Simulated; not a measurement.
# Formation energy and levels of the vacancy V_F in CsHgF3 (Pm-3m)

Wanted: the transition levels of a vacancy in CsHgF3 (Pm-3m), from a cell of 40 host atoms with 1 F taken out.

Program: an electronic-structure code. Level of theory: place-levels on PBEsol runs: charge-transition levels and formation energies with image-charge correction and potential alignment at the atomic sites. Results are calculated unless marked as measured.

Most raw output is cut from this account.

### 1. The starting structure

The cell holds 39 atoms: 8 Cs, 8 Hg and 23 F. Its edges and angles: a = 9.143 Å, b = 9.143 Å, c = 9.143 Å, α = 90.0°, β = 90.0°, γ = 90.0°. It derives from CsHgF3 (space group Pm-3m). Nearest the centre at fractional (0.250, 0.500, 0.250): Hg2 at 2.29 Å, Hg12 at 2.29 Å, F13 at 3.23 Å, F3 at 3.23 Å, F9 at 3.23 Å, Cs11 at 3.23 Å, F4 at 3.23 Å, Cs15 at 3.23 Å.

Structure file:

```xyz
39
Lattice="9.1429 0.0000 0.0000 0.0000 9.1429 0.0000 0.0000 0.0000 9.1429" Properties=species:S:1:pos:R:3 pbc="T T T"
Cs    0.0000    0.0000    0.0000
Hg    2.2857    2.2857    2.2857
F     0.0000    2.2857    2.2857
F     2.2857    2.2857    0.0000
F     2.2857    0.0000    2.2857
Cs    0.0000    0.0000    4.5715
Hg    2.2857    2.2857    6.8572
F     0.0000    2.2857    6.8572
F     2.2857    2.2857    4.5715
F     2.2857    0.0000    6.8572
Cs    0.0000    4.5715    0.0000
Hg    2.2857    6.8572    2.2857
F     0.0000    6.8572    2.2857
F     2.2857    6.8572    0.0000
Cs    0.0000    4.5715    4.5715
Hg    2.2857    6.8572    6.8572
F     0.0000    6.8572    6.8572
F     2.2857    6.8572    4.5715
F     2.2857    4.5715    6.8572
Cs    4.5715    0.0000    0.0000
Hg    6.8572    2.2857    2.2857
F     4.5715    2.2857    2.2857
F     6.8572    2.2857    0.0000
F     6.8572    0.0000    2.2857
Cs    4.5715    0.0000    4.5715
Hg    6.8572    2.2857    6.8572
F     4.5715    2.2857    6.8572
F     6.8572    2.2857    4.5715
F     6.8572    0.0000    6.8572
Cs    4.5715    4.5715    0.0000
Hg    6.8572    6.8572    2.2857
F     4.5715    6.8572    2.2857
F     6.8572    6.8572    0.0000
F     6.8572    4.5715    2.2857
Cs    4.5715    4.5715    4.5715
Hg    6.8572    6.8572    6.8572
F     4.5715    6.8572    6.8572
F     6.8572    6.8572    4.5715
F     6.8572    4.5715    6.8572
```

Known beforehand: the electronic dielectric constant, 3.33, and the static one, 15.26, computed on the host (DFPT, PBEsol).

The cell's shortest repeat is 9.1 Å.

### 2. What was run first

A transition level is the Fermi level at which two charge states cost the same, so each charge needs its own total energy, at its own relaxed structure.

The atoms start from small random displacements, which break the site symmetry. Forces are taken at the zone centre alone. The cell holds 1 electron more than the neutral one, with a uniform background that keeps it neutral on the whole.

One of the inputs; charge, spin and start change from state to state.

qm1.relax/input.yaml reads:

```yaml
crystal:
  lattice:
    - [4.57145785, 0.0, 0.0]
    - [0.0, 4.57145785, 0.0]
    - [0.0, 0.0, 4.57145785]
  atoms:
    - { symbol: Cs, position: [0.0, 0.0, 0.0] }
    - { symbol: Hg, position: [0.5, 0.5, 0.5] }
    - { symbol: F, position: [0.0, 0.5, 0.5] }
    - { symbol: F, position: [0.5, 0.5, 0.0] }
    - { symbol: F, position: [0.5, 0.0, 0.5] }
  supercell: [2, 2, 2]
  defects: [{ vacancy: 14 }]
total_charge: -1
basis:
  ecutwfc: 420
  xc_grid: 2
hamiltonian:
  xc: pbesol
kpoints:
  mp_grid: { grid: [1, 1, 1] }
scf:
  occupations: { method: fixed }
  max_iter: 80
output:
  forces: true
  charged_corrections: { epsilon: 3.33, static_epsilon: 15.26 }
relax:
  f_tol: 0.02
  max_steps: 80
  random_displacement: { seed: 1327 }
checkpoint:
  write: "../qm1.relax.run"
  compress: false
  write_wavefunctions: true
  write_every: 100000
```

Command:

```
$ dft run input.yaml --threads 4 --pin off --max-ram 6594MiB --backend cpu --events-out ev --progress --plain --runs-dir out
```

The relaxed structure is kept and the sampling changed to a 2×2×2 shifted mesh.

The run of this state that the levels use, under PBEsol:

qm1.point/input.yaml reads:

```yaml
crystal:
  checkpoint: "../qm1.relax.run"
  host: checkpoint
total_charge: -1
basis:
  ecutwfc: 420
  xc_grid: 2
hamiltonian:
  xc: pbesol
kpoints:
  mp_grid: { grid: [2, 2, 2], shift: [0.5, 0.5, 0.5] }
scf:
  occupations: { method: fermi_dirac, width: 0.01 }
  max_iter: 80
output:
  forces: true
  eigenvalues: true
  charged_corrections:
    epsilon: 3.33
    static_epsilon: 15.26
    defect_position: [0.25, 0.5, 0.25]
  eigenstates: { localisation: true }
  populations: true
  band_densities: [{ bands: [v1, v1] }, { bands: [c1, c1] }]
  write_density: true
  write_potential: true
  volumetric_format: npy
checkpoint:
  read: "../qm1.relax.run"
  write: "../qm1.point.run"
  compress: false
  write_wavefunctions: false
  write_every: 100000
```

Relaxations under PBEsol at the zone centre alone; times on 4 threads of Arm Neoverse V2, shared host:

```csv
charge,moment (μB),occupations,outcome,steps,largest displacement against the far atoms (Å),time
−1,0,fixed,converged,4,0.17,15 s
0,1,fixed,converged,11,0.19,87 s
+1,0,fixed,converged,13,0.20,50 s
```

Single points under PBEsol at a 2×2×2 shifted mesh; times on 4 threads of Arm Neoverse V2, shared host:

```csv
charge,moment (μB),occupations,outcome,time
−1,0,fermi-dirac,converged,53 s
0,1,fermi-dirac,converged,2.1 min
+1,0,fermi-dirac,converged,52 s
```

Distances (Å) from the ideal centre to the nearest atoms after relaxation with PBEsol:

```csv
charge,moment (μB),1.,2.,3.,4.,5.,6.
−1,0,Hg 2.21,Hg 2.22,F 3.08,F 3.09,F 3.09,F 3.09
0,1,Hg 2.24,Hg 2.26,F 3.06,F 3.07,F 3.08,F 3.09
+1,0,Hg 2.26,Hg 2.27,F 3.05,F 3.06,F 3.06,F 3.06
```

### 3. Placing the levels, PBEsol

A charged cell interacts with its images and the background, and its potential has another zero than the host's. place-levels removes the first by a point-charge model, screened by the static dielectric constant since the ions have relaxed around the charge, and the second by comparing potentials at atoms far from the defect.

The host is a run of the defect-free crystal in the same cutoffs, grids and k-points, so that basis and sampling errors cancel in part in the differences. The host is run in a cell of 5 atoms on a matching mesh. Its band edges are searched through the zone by a band path, so the gap is smaller than, or equal to, that on the mesh. Chemical potentials are energies per atom of F (F2 molecule), run with the same functional and cutoff.

levels.point.yaml reads:

```yaml
host:
  run: host.point.run
states: [qm1.point.run, q0_M1.point.run, qp1.point.run]
geometry_from:
  qm1.point.run: qm1.relax.run
  q0_M1.point.run: q0_M1.relax.run
  qp1.point.run: qp1.relax.run
chemical_potentials:
  F:
    energy: -797.642924
    dataset: <sha256 of the dataset>
```

Command:

```
$ dft place-levels levels.point.yaml -- --threads 4 --pin off --max-ram 6594MiB
```

Elapsed: 0.14 s, on 4 threads of Arm Neoverse V2, shared host.

Under PBEsol the gap is 0.53 eV, (+1/0) 0.57 (outside the gap) (with band filling), (0/−1) 0.53 (with band filling) eV.

Levels between the charges placed, in eV above the valence top:

```csv
,gap (eV),(+1/0),(0/−1)
PBEsol,0.53,0.57,0.53
```

Corrections by state:

```csv
charge,moment (μB),image terms and alignment (eV),band filling (eV),ε used,"over the lowest of its charge, as the program ranks them, band filling apart (eV)"
+1,0.0,-0.103,-,15.26,0.000
0,1.0,0.000,-0.786,-,0.000
−1,0.0,0.070,-1.480,15.26,0.000
```

From the program's caveats on the states, each cut to its opening words:

- charge +1, −1: how wide its charge is, is not read beside other atoms or cores, and a band state would take no correction
- charge +1: its alignment with the host at atomic sites is doubtful: the mean over the far sites moves by -0.0764 eV from their farther parts to their nearer, more than [...]
- charge +1: the host's ions (past the first shell or, of a walk that freed a part, those that it held) aren't shown at rest: they stand up to 0.205 Å off their sites, 2.35 [...]
- charge +1, −1: its displacements don't fall off away from the defect: farther atoms stand 0.015 Å off the host's places
- charge 0 (1 μB): a band-filling correction moves a carrier to the host's band edge, which changes its energy by -0.786 eV
- charge 0 (1 μB): its displacements don't fall off away from the defect: farther atoms stand 0.061 Å off the host's places
- charge −1: a band-filling correction moves a carrier to the host's band edge, which changes its energy by -1.480 eV

Formation energies (eV), elemental references (Δμ(F) = 0.00 eV):

```csv
charge,Fermi level at the valence top,at the conduction bottom
+1,1.78,2.31
0,2.35,2.35
−1,2.88,2.35
```

### 4. Effect of the sampling

The relaxations' own energies give the levels at their sampling, for comparison.

levels.relax_mesh.yaml is levels.point.yaml with these lines changed:

```diff
-  run: host.point.run
-states: [qm1.point.run, q0_M1.point.run, qp1.point.run]
-geometry_from:
-  qm1.point.run: qm1.relax.run
-  q0_M1.point.run: q0_M1.relax.run
-  qp1.point.run: qp1.relax.run
+  run: host.relax.run
+states: [qm1.relax.run, q0_M1.relax.run, qp1.relax.run]
```

Command:

```
$ dft place-levels levels.relax_mesh.yaml -- --threads 4 --pin off --max-ram 6594MiB
```

The job ended after 0.08 s (4 threads of Arm Neoverse V2, shared host).

Levels between neighbouring charges, in eV above the valence top:

```csv
,gap (eV),(+1/0),(0/−1)
the zone centre alone,0.54,0.74,0.68
a 2×2×2 shifted mesh,0.53,0.57,0.53
```

Going from the zone centre alone to a 2×2×2 shifted mesh moves formation energies against the elements by up to 0.48 eV; band-filling terms, which differ between samplings, are in these energies.

### 5. place-levels, LDA

LDA on the same structure is run to see how far the result rests on the functional, though not on the errors that semilocal functionals share; the sampling changes too, to the zone centre alone, so differences hold both changes.

qm1.lda/input.yaml, as its differences from qm1.point/input.yaml of step 2:

```diff
@@ -8,5 +8,5 @@
 hamiltonian:
-  xc: pbesol
+  xc: lda
 kpoints:
-  mp_grid: { grid: [2, 2, 2], shift: [0.5, 0.5, 0.5] }
+  mp_grid: { grid: [1, 1, 1] }
 scf:
@@ -27,5 +27,5 @@
   volumetric_format: npy
+  elf: true
 checkpoint:
-  read: "../qm1.relax.run"
-  write: "../qm1.point.run"
+  write: "../qm1.lda.run"
   compress: false
```

It took 6.7 s on 4 threads; peak memory 0.82 GiB; 24 s of CPU time.

levels.lda.yaml reads:

```yaml
host:
  run: host.lda.run
states: [qm1.lda.run, q0_M1.lda.run, qp1.lda.run]
geometry_from:
  qm1.lda.run: qm1.relax.run
  q0_M1.lda.run: q0_M1.relax.run
  qp1.lda.run: qp1.relax.run
chemical_potentials:
  F:
    energy: -790.693682
    dataset: <sha256 of the dataset>
```

Command:

```
$ dft place-levels levels.lda.yaml -- --threads 4 --pin off --max-ram 6594MiB
```

Elapsed: 0.14 s, on 4 threads.

Under LDA the gap is 0.45 eV, (+1/0) 0.75 (outside the gap) (with band filling), (0/−1) 0.68 (outside the gap) (with band filling) eV.

### 6. Another choice

In this try the input is made faulty on purpose, to show what that does.

A choice is tested by changing it alone.

levels.try0.yaml is levels.point.yaml with these lines changed:

```diff
+epsilon: 1.0001
+static_epsilon: 1.0001
```

Command:

```
$ dft place-levels levels.try0.yaml -- --threads 4 --pin off --max-ram 6594MiB
```

Elapsed: 0.14 s, on 4 threads of Arm Neoverse V2, shared host.

The change: no screening of the image charge.

Levels in eV above the valence top; the changed ones are not the defect's:

```csv
,gap (eV),(+1/0),(0/−1)
changed,0.53,-0.03,0.53
as set up,0.53,0.57,0.53
```

The largest shift is 0.60 eV, band-filling terms included.

### 7. Side by side

Levels between neighbouring charges, in eV above each run's own valence top:

```csv
,gap (eV),(+1/0),(0/−1),CPU time a state at this stage (restarts are quicker than cold starts)
"PBEsol, 2×2×2 shifted mesh",0.53,0.57,0.53,4.9 min
"LDA on PBEsol structures, zone centre alone",0.45,0.75,0.68,42 s
```

### 8. Results

```
gap of the host                                                             : 0.53 eV (PBEsol)
level (plus 1/0)                                                            : 0.57 eV above the valence top, past the conduction bottom, not a change between lowest states (1.36 eV above the valence top without the band-filling term)
level (0/minus 1)                                                           : 0.53 eV above the valence top, at the conduction bottom, not a change between lowest states (1.22 eV above the valence top without the band-filling term)
lowest of the charges placed, just above the valence top (0.02 eV)          : +1
lowest of the charges placed, just below the conduction bottom (0.02 eV)    : +1
lowest formation energy at mid-gap of the charges run, elemental references : 2.05 eV
```

Of the charges placed (−1, 0 and +1), +1 is the lowest from 0.02 eV above the valence top to 0.02 eV below the conduction bottom, a gap of 0.53 eV. Charges above +1 were not placed, so these runs say nothing of levels that involve them. States placed: +1 at 0 μB; 0 at 1 μB; −1 at 0 μB. Other spin states or structures, where not listed, weren't placed. The program finds carriers beyond a band edge of the host and adds a band-filling term at charge −1 (-1.48 eV) and 0 (-0.79 eV); steps to such a charge show no bound level, and a defect level inside a band would be read the same way. Going from the zone centre alone to a 2×2×2 shifted mesh moves formation energies against the elements by up to 0.48 eV; band-filling terms, which differ between samplings, are in these energies. The program doubts the alignment of potentials for at least one state, a sign that the cell is small. Keep in mind: PBEsol makes the gap too small and tends to spread out bound carriers; where a gas molecule sets a chemical potential or the host's formation energy, its binding is uncorrected; spin–orbit coupling, which can matter with heavy atoms, is left out; force components of up to 0.15 eV/Å remain in a run at the final settings.

[Logs are printed without paths, hosts, clocks, repeated set-up lines and the standing remarks that a program may print on its own settings, such as how far it seeks lower states.]

[Hosts, paths, dates, database ids (printed as entryN), source tags and the programs' standing remarks are cut or masked in the printed files.]

[Where a table of states has a column of steps, it counts the stored structures, which are thinned; the runs took as many ionic steps or more.]

[A defect's name tells the site on which it was built; relaxed atoms can leave that site.]

[For some hosts the program warned that the k-mesh of the response run may be too coarse for force constants and the static dielectric constant; such warnings are not shown here.]
